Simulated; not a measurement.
# Quasiparticle gap of GaS (layers cut from the bulk crystal), part 2 of 2

How far does one-shot GW move the PBEsol gap of GaS (layers cut from the bulk crystal)?

PBEsol, then G0W0 on it, plane waves, PAW. Known limits of the many-body steps: finite bands, screening cutoff and k mesh; no spin-orbit coupling in G0W0; d shells not analysed; screening cutoff under 40 eV in some runs.

So far. Step 3 (The PBEsol band structure): Over mesh and path the gap is 2.672 eV, from k = (0.100, 0.100, 0.000) to k = (0.500, 0.000, 0.000). The least direct gap found is 2.822 eV, at k = Γ. On the 6×6×1 mesh alone the same run gives 2.679 eV, so that mesh misses an edge of PBEsol: 2.679 − 2.672 = +0.007 eV.

### 4. One-shot GW

G0W0 replaces the xc potential by a self-energy built once from the orbitals of the start. Levels are corrected in the window of bands that the input names, at points of the mesh.

This step: G0W0 on PBEsol, plane waves, PAW; PAW set soft_1.

File input.yaml:

```yaml
crystal:
  lattice:
    - [3.5480362344, 0.0, 0.0]
    - [-1.7740181172, 3.0726895126, 0.0]
    - [0.0, 0.0, 32.4]
  atoms:
    - { symbol: S, position: [0.7619484642, 0.2380515358, 0.4289534017] }
    - { symbol: Ga, position: [0.0952817975, 0.9047182025, 0.4626543761] }
    - { symbol: Ga, position: [0.0952817975, 0.9047182025, 0.5373456239] }
    - { symbol: S, position: [0.4286151308, 0.5713848692, 0.5710465983] }
  periodic: [true, true, false]
kpoints:
  mp_grid: { grid: [6, 6, 1] }
hamiltonian:
  xc: pbesol
  pseudopotentials: { kind: paw, paw: { folder: soft_1 }, xc_functional: pbe }
scf:
  occupations: { method: fixed }
  convergence: { dr2_threshold: 1.0e-10 }
gw:
  n_empty_bands: 283
  ecut_chi: 50.0
  qp_bands: [v2, c2]
  qp_kpoints: band_edges
  screening: { model: contour_deformation }
```

Launch:

```bash
$ dft run input.yaml --threads 4 --pin off --max-ram 17510MiB --backend cpu --events-out ev --progress --plain --runs-dir out
```

Numbers of over 12 decimals in the logs are rounded to 6 here.

Output:

```text
[...]
Crystal: 4 atoms, lattice volume = 353.225 Å³
Basis set: ecut = 420 eV, 6811 PW (Γ)
Bands: 23, of which v1, the nominal top of the filled ones, is band 19 counted from 1 (18 counted from 0)
Symmetry: 12 space group operations
[...]
k-points: 7 of 36
[...]
SCF iter   1: F=—  HF=-9259.193004 eV  |F-HF|=—  |Δ(HF+E_count)|=         —  Δρ=2.07e-2  dr2=1.57e0  ethr=3.10e-3  ⟨swp⟩=7.0  Hψ=870  notcnv=0  defer=14
[...]
SCF iter  11: F=-9258.778177 eV  HF=-9258.778177 eV  |F-HF|=0.00e0  |Δ(HF+E_count)|=  1.09e-10  Δρ=4.19e-8  dr2=5.12e-12  ethr=1.00e-12  ⟨swp⟩=14.7  Hψ=1092  notcnv=0
SCF 1 converged in 11 iterations: F = -9258.778177 eV  dr2 = 5.12e-12
[...]
G₀W₀ screening: q 1/7
[... further progress lines ...]
SCF converged after 11 iterations
Free energy (F): -9258.778177 eV
[...]
Internal energy: -9258.778177 eV  (E = F + TS)
E sigma→0 (E₀):  -9258.778177 eV
Fermi energy:    -6.270249 eV
[...]
--- Band table (eV; the first three rows and the last of 7) ---
  k-point 0: bands = [... 15 lower, -7.0128, -6.9395, -6.9395, -6.3802, -3.5579, -2.4543, -0.8057, -0.8057]
  k-point 1: bands = [... 15 lower, -8.3691, -7.4440, -7.3042, -6.2702, -2.7128, -1.9361, -1.4143, -0.3747]
  k-point 2: bands = [... 15 lower, -8.5949, -8.1201, -7.9119, -6.6439, -3.4550, -2.8084, -2.2138, -0.1753]
  k-point 6: bands = [... 15 lower, -10.3726, -8.1900, -8.1900, -7.6740, -2.8476, -2.8476, -2.2462, 1.2268]
--- G₀W₀: contour deformation, 6 samples at zero and on the imaginary axis and 2 off it, 36 q-points, 283 empty bands' worth ---
  eigenvalues of the whole cell's RPA ε∞ on this k-mesh (on a slab, of 1 + 4πα/V) = 1.1880, 2.4435, 2.4435; static W/v taken at q = 0 is 0.580000
  gw.qp_kpoints: band_edges: 7 of 7 stored k-points solved, in 1 pass; an edge of the gap read off the rows below is read off those points alone
    ik  band        ε_KS         Σx   Σc(E_QP)       V_xc       Z   E_QP_lin       E_QP  E_QP is
     0    18     -6.9395   -19.3155     2.1242   -16.6650  0.7608    -7.4703    -7.4658  root
     0    19     -6.3802   -16.4210     1.7135   -14.0641  0.7661    -7.0303    -7.0235  root
     0    20     -3.5579    -9.9247    -3.3678   -14.3981  0.7906    -2.4342    -2.4523  root
     0    21     -2.4543    -8.8869    -3.7281   -13.7551  0.7892    -1.2915    -1.3141  root
     1    18     -7.3042   -19.0729     2.2097   -16.3089  0.7579    -7.8638    -7.8585  root
     1    19     -6.2702   -16.6835     1.7067   -14.3674  0.7668    -6.8855    -6.8796  root
     1    20     -2.7128    -9.5032    -3.5378   -14.1765  0.7837    -1.5552    -1.5773  root
     1    21     -1.9361    -9.0058    -3.7460   -13.9043  0.7757    -0.7550    -0.7837  root
     2    18     -7.9119   -18.8054     2.3863   -15.8205  0.7521    -8.5174    -8.5104  root
     2    19     -6.6439   -16.8758     1.7560   -14.5350  0.7642    -7.2343    -7.2287  root
     2    20     -3.4550    -8.0875    -3.2764   -12.2153  0.7917    -2.5928    -2.6035  root
     2    21     -2.8084    -9.2526    -3.4863   -13.8964  0.7825    -1.6280    -1.6510  root
     3    18     -8.1717   -18.7144     2.4670   -15.6332  0.7494    -8.7937    -8.7859  root
     3    19     -7.1986   -16.8466     1.9858   -14.2437  0.7571    -7.8228    -7.8157  root
     3    20     -3.5910    -8.4889    -3.1353   -12.3688  0.7889    -2.8385    -2.8464  root
     3    21     -3.4035    -9.2162    -3.3252   -13.6627  0.7876    -2.2627    -2.2823  root
     4    18     -8.3683   -18.0949     2.4352   -15.0384  0.7458    -8.9986    -8.9895  root
     4    19     -6.3850   -17.0207     1.7418   -14.6987  0.7657    -6.9705    -6.9652  root
     4    20     -2.4648    -8.2092    -3.4575   -12.5613  0.7832    -1.5560    -1.5702  root
     4    21     -2.1216   -10.5043    -3.6875   -15.4774  0.7693    -0.8000    -0.8360  root
     5    18     -8.2649   -17.8600     2.7534   -14.4303  0.7285    -8.9576    -8.9412  root
     5    19     -7.0626   -16.8061     1.8657   -14.3388  0.7616    -7.6706    -7.6642  root
     5    20     -3.1526    -8.0660    -3.2642   -12.1224  0.7867    -2.3505    -2.3603  root
     5    21     -2.4695    -9.8948    -3.5188   -14.5773  0.7769    -1.2805    -1.3058  root
     6    18     -8.1900   -17.7903     2.7292   -14.3820  0.7289    -8.8854    -8.8691  root
     6    19     -7.6740   -15.9757     1.7500   -13.5984  0.7664    -8.3083    -8.3014  root
     6    20     -2.8476    -7.4781    -3.3754   -11.6107  0.7855    -2.0810    -2.0905  root
     6    21     -2.8476    -7.4781    -3.3754   -11.6107  0.7855    -2.0810    -2.0905  root
```

It took 69 s on 4 threads of Arm Neoverse V2, shared host; peak memory 1.8 GiB; 4.4 min of CPU time.

Numbers from this step:

| Property | Result |
| --- | --- |
| bands summed | 302 |
| plane waves in the screening matrix | 265 |
| q-points in the mesh | 36 |
| G0W0 gap over the corrected points | 4.033 eV |
| k of the valence top | 0, 0.1667, 0 |
| k of the conduction bottom | 0, -0.5, 0 |
| starting gap on the mesh | 2.679 eV |
| Z at the valence top | 0.7668 |
| Z at the conduction bottom | 0.7889 |
| least direct G0W0 gap over the corrected points | 4.571 eV |

Over all 7 irreducible mesh points the G0W0 gap is 4.033 eV, from k = (0.000, 0.167, 0.000) to k = (0.000, -0.500, 0.000). The PBEsol gap of this run on the mesh is 2.679 eV. The two states that bound the G0W0 gap lie that far apart at the start, so the correction of the gap is 4.033 − 2.679 = +1.354 eV.

Labels follow the order of the start: v1 is the top filled band, c1 the lowest empty one; levels that stay degenerate share a row, the window can cut a multiplet, doubted levels are not marked in this list, bands outside the window were not corrected, and the list may be a part of the corrected levels. The levels before and after the correction (eV, zero at the valence-band top of each column):

|  | conduction bottom | valence top |
| --- | --- | --- |
| Kohn-Sham | 2.68 | 0.00 |
| G0W0 | 4.03 | 0.00 |

|  | level | occupation | energy (eV) |
| --- | --- | --- | --- |
| Kohn-Sham | (0 0.167 0) v2 | 2 | -1.034 |
| Kohn-Sham | (0 0.167 0) v1 | 2 | 0.000 |
| Kohn-Sham | (0 0.167 0) c1 | 0 | 3.557 |
| Kohn-Sham | (0 0.167 0) c2 | 0 | 4.334 |
| Kohn-Sham | (0 -0.5 0) v2 | 2 | -1.901 |
| Kohn-Sham | (0 -0.5 0) v1 | 2 | -0.928 |
| Kohn-Sham | (0 -0.5 0) c1 | 0 | 2.679 |
| Kohn-Sham | (0 -0.5 0) c2 | 0 | 2.867 |
| G0W0 | (0 0.167 0) v2 | 2 | -0.979 |
| G0W0 | (0 0.167 0) v1 | 2 | 0.000 |
| G0W0 | (0 0.167 0) c1 | 0 | 5.302 |
| G0W0 | (0 0.167 0) c2 | 0 | 6.096 |
| G0W0 | (0 -0.5 0) v2 | 2 | -1.906 |
| G0W0 | (0 -0.5 0) v1 | 2 | -0.936 |
| G0W0 | (0 -0.5 0) c1 | 0 | 4.033 |
| G0W0 | (0 -0.5 0) c2 | 0 | 4.597 |

The parts of the quasiparticle energy for the two states that bound the G0W0 gap, in eV on the run's own scale (QP = start + Σx + Σc − Vxc, with Σc at the quasiparticle energy):

| edge | k | band | start | Σx | Σc | Vxc | Z | QP |
| --- | --- | --- | --- | --- | --- | --- | --- | --- |
| valence top | (0.000, 0.167, 0.000) | 19 | −6.270 | −16.683 | 1.707 | −14.367 | 0.767 | −6.880 |
| conduction bottom | (0.000, -0.500, 0.000) | 20 | −3.591 | −8.489 | −3.135 | −12.369 | 0.789 | −2.846 |

### 5. Spin-orbit coupling in PBEsol

This run has two-component orbitals with spin-orbit coupling.

This step: DFT, PBEsol with spin-orbit coupling, plane waves, PAW; PAW set soft_1.

File input.yaml:

```yaml
crystal:
  lattice:
    - [3.5480362344, 0.0, 0.0]
    - [-1.7740181172, 3.0726895126, 0.0]
    - [0.0, 0.0, 32.4]
  atoms:
    - { symbol: S, position: [0.7619484642, 0.2380515358, 0.4289534017] }
    - { symbol: Ga, position: [0.0952817975, 0.9047182025, 0.4626543761] }
    - { symbol: Ga, position: [0.0952817975, 0.9047182025, 0.5373456239] }
    - { symbol: S, position: [0.4286151308, 0.5713848692, 0.5710465983] }
  periodic: [true, true, false]
kpoints:
  mp_grid: { grid: [6, 6, 1] }
  band_path:
    path:
      - [0.0, 0.0, 0.0]
      - [0.5, 0.0, 0.0]
      - [0.3333333333, 0.3333333333, 0.0]
      - [0.1, 0.1, 0.0]
    npoints: 1
hamiltonian:
  xc: pbesol
  pseudopotentials: { kind: paw_fr, paw: { folder: soft_1 }, xc_functional: pbe }
scf:
  occupations: { method: fixed }
  n_extra_bands: 10
magnetization:
  noncollinear: true
  spin_orbit: true
output:
  eigenvalues: true
  forces: true
  stress: true
  write_density: true
  write_potential: true
  elf: true
  volumetric_format: npy
```

Output:

```text
[...]
non-collinear run that drives no moment, with spin-orbit: no starting moment large enough to seed its density (crystal.atoms[].spin), no starting occupations that ask for one, no magnetisation constraint and no magnetic field, so the semilocal B_xc is pinned to zero
Crystal: 4 atoms, lattice volume = 353.225 Å³
Basis set: ecut = 420 eV, 6811 PW (Γ), exchange–correlation on 48×48×450 points (8 copies of the dense FFT grid, shifted against one another)
Bands: 48, of which v1, the nominal top of the filled ones, is band 38 counted from 1 (37 counted from 0)
Symmetry: 12 space group operations + 12 with time reversal
[...]
k-points: 7 of 36
Projection manifold: j_resolved (fully-relativistic pseudo-atomic orbitals)
[...]
SCF iter   1: F=—  HF=-9259.349085 eV  |F-HF|=—  |Δ(HF+E_count)|=         —  Δρ=2.07e-2  dr2=1.57e0  dr2_m=0.00e0 (ungated)  ethr=3.10e-3  |M|=0.00e0 ∫|m|=0.00e0 μB  |m|>n=0.0e0 m-floor=0.0e0 τ_xc=0.0e0  β_m=0.30  ⟨swp⟩=7.1  Hψ=918  notcnv=0  defer=40
[...]
spin=Noncollinear: Resta preconditioning applied to the charge; magnetization (m_x, m_y, m_z) channels mix plain (no charge-response kernel on spin).
SCF iter   2: F=—  HF=-9259.019902 eV  |F-HF|=—  |Δ(HF+E_count)|=   3.29e-1  Δρ=1.37e-2  dr2=4.90e-1  dr2_m=0.00e0 (ungated)  ethr=3.10e-3  |M|=0.00e0 ∫|m|=0.00e0 μB  |m|>n=0.0e0 m-floor=0.0e0 τ_xc=0.0e0  β_m=0.46  ⟨swp⟩=3.1  Hψ=282  notcnv=0  defer=42
[...]
SCF iter   9: F=-9258.940406 eV  HF=-9258.940406 eV  |F-HF|=3.36e-8  |Δ(HF+E_count)|=   2.17e-7  Δρ=2.35e-6  dr2=2.72e-8  dr2_m=0.00e0 (ungated)  ethr=2.63e-10  |M|=0.00e0 ∫|m|=0.00e0 μB  |m|>n=0.0e0 m-floor=0.0e0 τ_xc=0.0e0  ⟨swp⟩=35.3  Hψ=2294  notcnv=0
SCF 1 converged in 9 iterations: F = -9258.940406 eV  dr2 = 2.72e-8
[...]
SCF converged after 9 iterations
Magnetization: |M| = 0.0000 μB,  M = (+0.0000, +0.0000, +0.0000) μB
Absolute magnetization: 0.0000 μB (∫|m|)
  site 0: m = (+0.0000, +0.0000, +0.0000) μB, |m| = 0.0000 μB  (R = 0.96 Å)
  site 1: m = (+0.0000, +0.0000, +0.0000) μB, |m| = 0.0000 μB  (R = 0.96 Å)
  site 2: m = (+0.0000, +0.0000, +0.0000) μB, |m| = 0.0000 μB  (R = 0.96 Å)
  site 3: m = (+0.0000, +0.0000, +0.0000) μB, |m| = 0.0000 μB  (R = 0.96 Å)
Free energy (F): -9258.940406 eV
[...]
Internal energy: -9258.940406 eV  (E = F + TS)
E sigma→0 (E₀):  -9258.940406 eV
Fermi energy:    -6.269135 eV
[...]
--- Forces (eV/Å), atoms counted from 1 ---
  atom   1  S      0.00000000     0.00000000    -0.05000266
  atom   2  Ga     0.00000000     0.00000000    -0.03186363
  atom   3  Ga     0.00000000    -0.00000000     0.03186363
  atom   4  S     -0.00000000    -0.00000000     0.05000266
  max |Σ_I F_I| component: 6.94e-18 eV/Å
--- 2D stress c σ (N/m, compression-positive) ---
        1.037524       0.000000       0.000000
        0.000000       1.037524       0.000000
        0.000000       0.000000       0.000000
  P = ½ c Tr σ = 1.0375 N/m
--- Band table (eV; the first three rows and the last of 7) ---
  k-point 0: bands = [... 34 lower, -6.9042, -6.9042, -6.3763, -6.3763, -3.5575, -3.5575, -2.4557, -2.4557, ... 6 higher]
  k-point 1: bands = [... 34 lower, -7.3047, -7.3047, -6.2691, -6.2691, -2.7131, -2.7131, -1.9367, -1.9367, ... 6 higher]
  k-point 2: bands = [... 34 lower, -7.9125, -7.9125, -6.6432, -6.6432, -3.4550, -3.4550, -2.8080, -2.8080, ... 6 higher]
  k-point 6: bands = [... 34 lower, -8.1815, -8.1815, -7.6741, -7.6741, -2.8610, -2.8610, -2.8337, -2.8337, ... 6 higher]
  ° read free of the cell's end (the report's vacuum.weakly_bound_levels)
```

It took 13 s on 4 threads; peak memory 1.3 GiB; 51 s of CPU time.

Numbers from this step:

| Item | Value |
| --- | --- |
| gap | 2.671 eV |
| valence top at | k = (0.100, 0.100, 0.000) |
| conduction bottom at | M |
| least direct gap | 2.819 eV |
| cell height | 32.4 Å |
| thickness between outer atoms | 4.604 Å |
| ionisation potential (top face) | 6.262 eV |
| electron affinity (top face) | 3.591 eV |

Over mesh and listed points the gap is 2.671 eV, from k = (0.100, 0.100, 0.000) to k = (0.500, 0.000, 0.000). The least direct gap found is 2.819 eV, at k = Γ. On the 6×6×1 mesh alone the same run gives 2.678 eV, so that mesh misses an edge of PBEsol+SOC: 2.678 − 2.671 = +0.007 eV. PBEsol+SOC against PBEsol: 2.671 − 2.672 = −0.001 eV, with the same mesh, set of files (read in its fully relativistic form for the spin-orbit run) and cutoff, and both edges at the same k points. The spin-orbit run sees mesh and listed points alone, so its gap is an upper bound: the coupling can move an edge off these points, and the change over the zone, its sign included where it is small, is not known.

### 6. Side by side

Each gap is the least one over the points named; times are wall times on shared hosts, not benchmarks. A G0W0 time includes the run's own self-consistent start. Runs with listed points see these and the mesh alone, so an edge that moves elsewhere is missed. Rows marked * are further runs, not shown as steps, whose inputs differ from the G0W0 step on the same start in the columns given; solver thresholds can differ too. Symmetry makes (0.500, 0.000, 0.000) and (0.000, -0.500, 0.000) one point.

| level | mesh | files, cutoff | bands summed, screening | points | gap (eV) | valence top | conduction bottom | least direct gap (eV) | time |
| --- | --- | --- | --- | --- | --- | --- | --- | --- | --- |
| PBEsol | 6×6×1 | soft_1 PAW, 420 eV | - | mesh and path | 2.672 | (0.100, 0.100, 0.000) | (0.500, 0.000, 0.000) | 2.822 | 3.1 s |
| PBEsol+SOC | 6×6×1 | soft_1 PAW, 420 eV | - | mesh and listed points | 2.671 | (0.100, 0.100, 0.000) | (0.500, 0.000, 0.000) | 2.819 | 13 s |
| G0W0@PBEsol* | 6×6×1 | soft_1 PAW, 420 eV | 137, 28 eV | all 7 irreducible mesh points | 3.966 | (0.000, 0.167, 0.000) | (0.000, -0.500, 0.000) | 4.560 | 24 s |
| G0W0@PBEsol | 6×6×1 | soft_1 PAW, 420 eV | 302, 50 eV | all 7 irreducible mesh points | 4.033 | (0.000, 0.167, 0.000) | (0.000, -0.500, 0.000) | 4.571 | 69 s |

### 7. Summary of results

| Property | Result |
| --- | --- |
| PBEsol gap over mesh and path | 2.672 eV, from k = (0.100, 0.100, 0.000) to k = (0.500, 0.000, 0.000) |
| G0W0@PBEsol gap over all 7 irreducible mesh points | 4.033 eV, from k = (0.000, 0.167, 0.000) to k = (0.000, -0.500, 0.000) |
| PBEsol+SOC gap over mesh and listed points | 2.671 eV |
| GW settings | 6×6×1 mesh, 283 empty bands, screening to 50 eV, PAW set soft_1 files |
| known limits | finite bands, screening cutoff and k mesh; no spin-orbit coupling in G0W0; d shells not analysed; screening cutoff under 40 eV in some runs |

**Reading.** Over all 7 irreducible mesh points the G0W0 gap is 4.033 eV, from k = (0.000, 0.167, 0.000) to k = (0.000, -0.500, 0.000). The PBEsol gap of this run on the mesh is 2.679 eV. The two states that bound the G0W0 gap lie that far apart at the start, so the correction of the gap is 4.033 − 2.679 = +1.354 eV. The valence state moves by −6.880 − (−6.270) = −0.610 eV and the conduction state by −2.846 − (−3.591) = +0.745 eV, on the run's own scale; with 137 bands the edge states move by −0.360 and +0.927 eV, so the split between the edges depends on the bands and cutoff. Over mesh and path, PBEsol puts the valence top at k = (0.100, 0.100, 0.000), where no G0W0 correction was computed. The G0W0 gap over the whole zone is therefore not known from this run; at its settings it can only be equal to or under the 4.033 eV found, and no correction is carried over from another point. For the start itself the gap is 2.672 eV over mesh and path and 2.679 eV on the mesh of the G0W0 run. From 137 bands and 28 eV to 302 bands and 50 eV the gap moves by 4.033 − 3.966 = +0.067 eV; bands and screening cutoff rise together, so their parts are not told apart. Two runs can't test a law of convergence, so the limit is not known. PBEsol+SOC against PBEsol: 2.671 − 2.672 = −0.001 eV, with the same mesh, set of files (read in its fully relativistic form for the spin-orbit run) and cutoff, and both edges at the same k points. The spin-orbit run sees mesh and listed points alone, so its gap is an upper bound: the coupling can move an edge off these points, and the change over the zone, its sign included where it is small, is not known. What spin-orbit coupling does to the G0W0 levels was not computed, so no sum with the G0W0 gap is formed. The G0W0 runs are scalar-relativistic. One-shot GW is known to converge slowly in bands for compounds with shallow d shells. The cell holds Ga; the filling of the d shell and its place against the gap were not analysed here. No pair of G0W0 runs that differ in the mesh alone is shown (6×6×1 is a supercell whose nearest images lie 21 Å apart), so the error from the mesh is not known here. G0W0 is shown with one set of atomic data (soft_1 PAW), so the error from the files is not known here. A screening cutoff under 40 eV is crude: G0W0@PBEsol with 137 bands at 28 eV.

[Paths, hosts, dates, memory and timing lines, banners, echoed tables and standing remarks are left out of the program output.]

[Logs are printed without paths, hosts, clocks, repeated set-up lines and the standing remarks that a program may print on its own settings, such as how far it seeks lower states.]

[Runs of the session that timed out or met a known fault of the program may be left out.]

[Cells called generated may have been cut or substituted from an entry of the Crystallography Open Database or the Materials Project.]

[Hosts, paths, dates, database ids (printed as entryN), source tags and the programs' standing remarks are cut or masked in the printed files.]
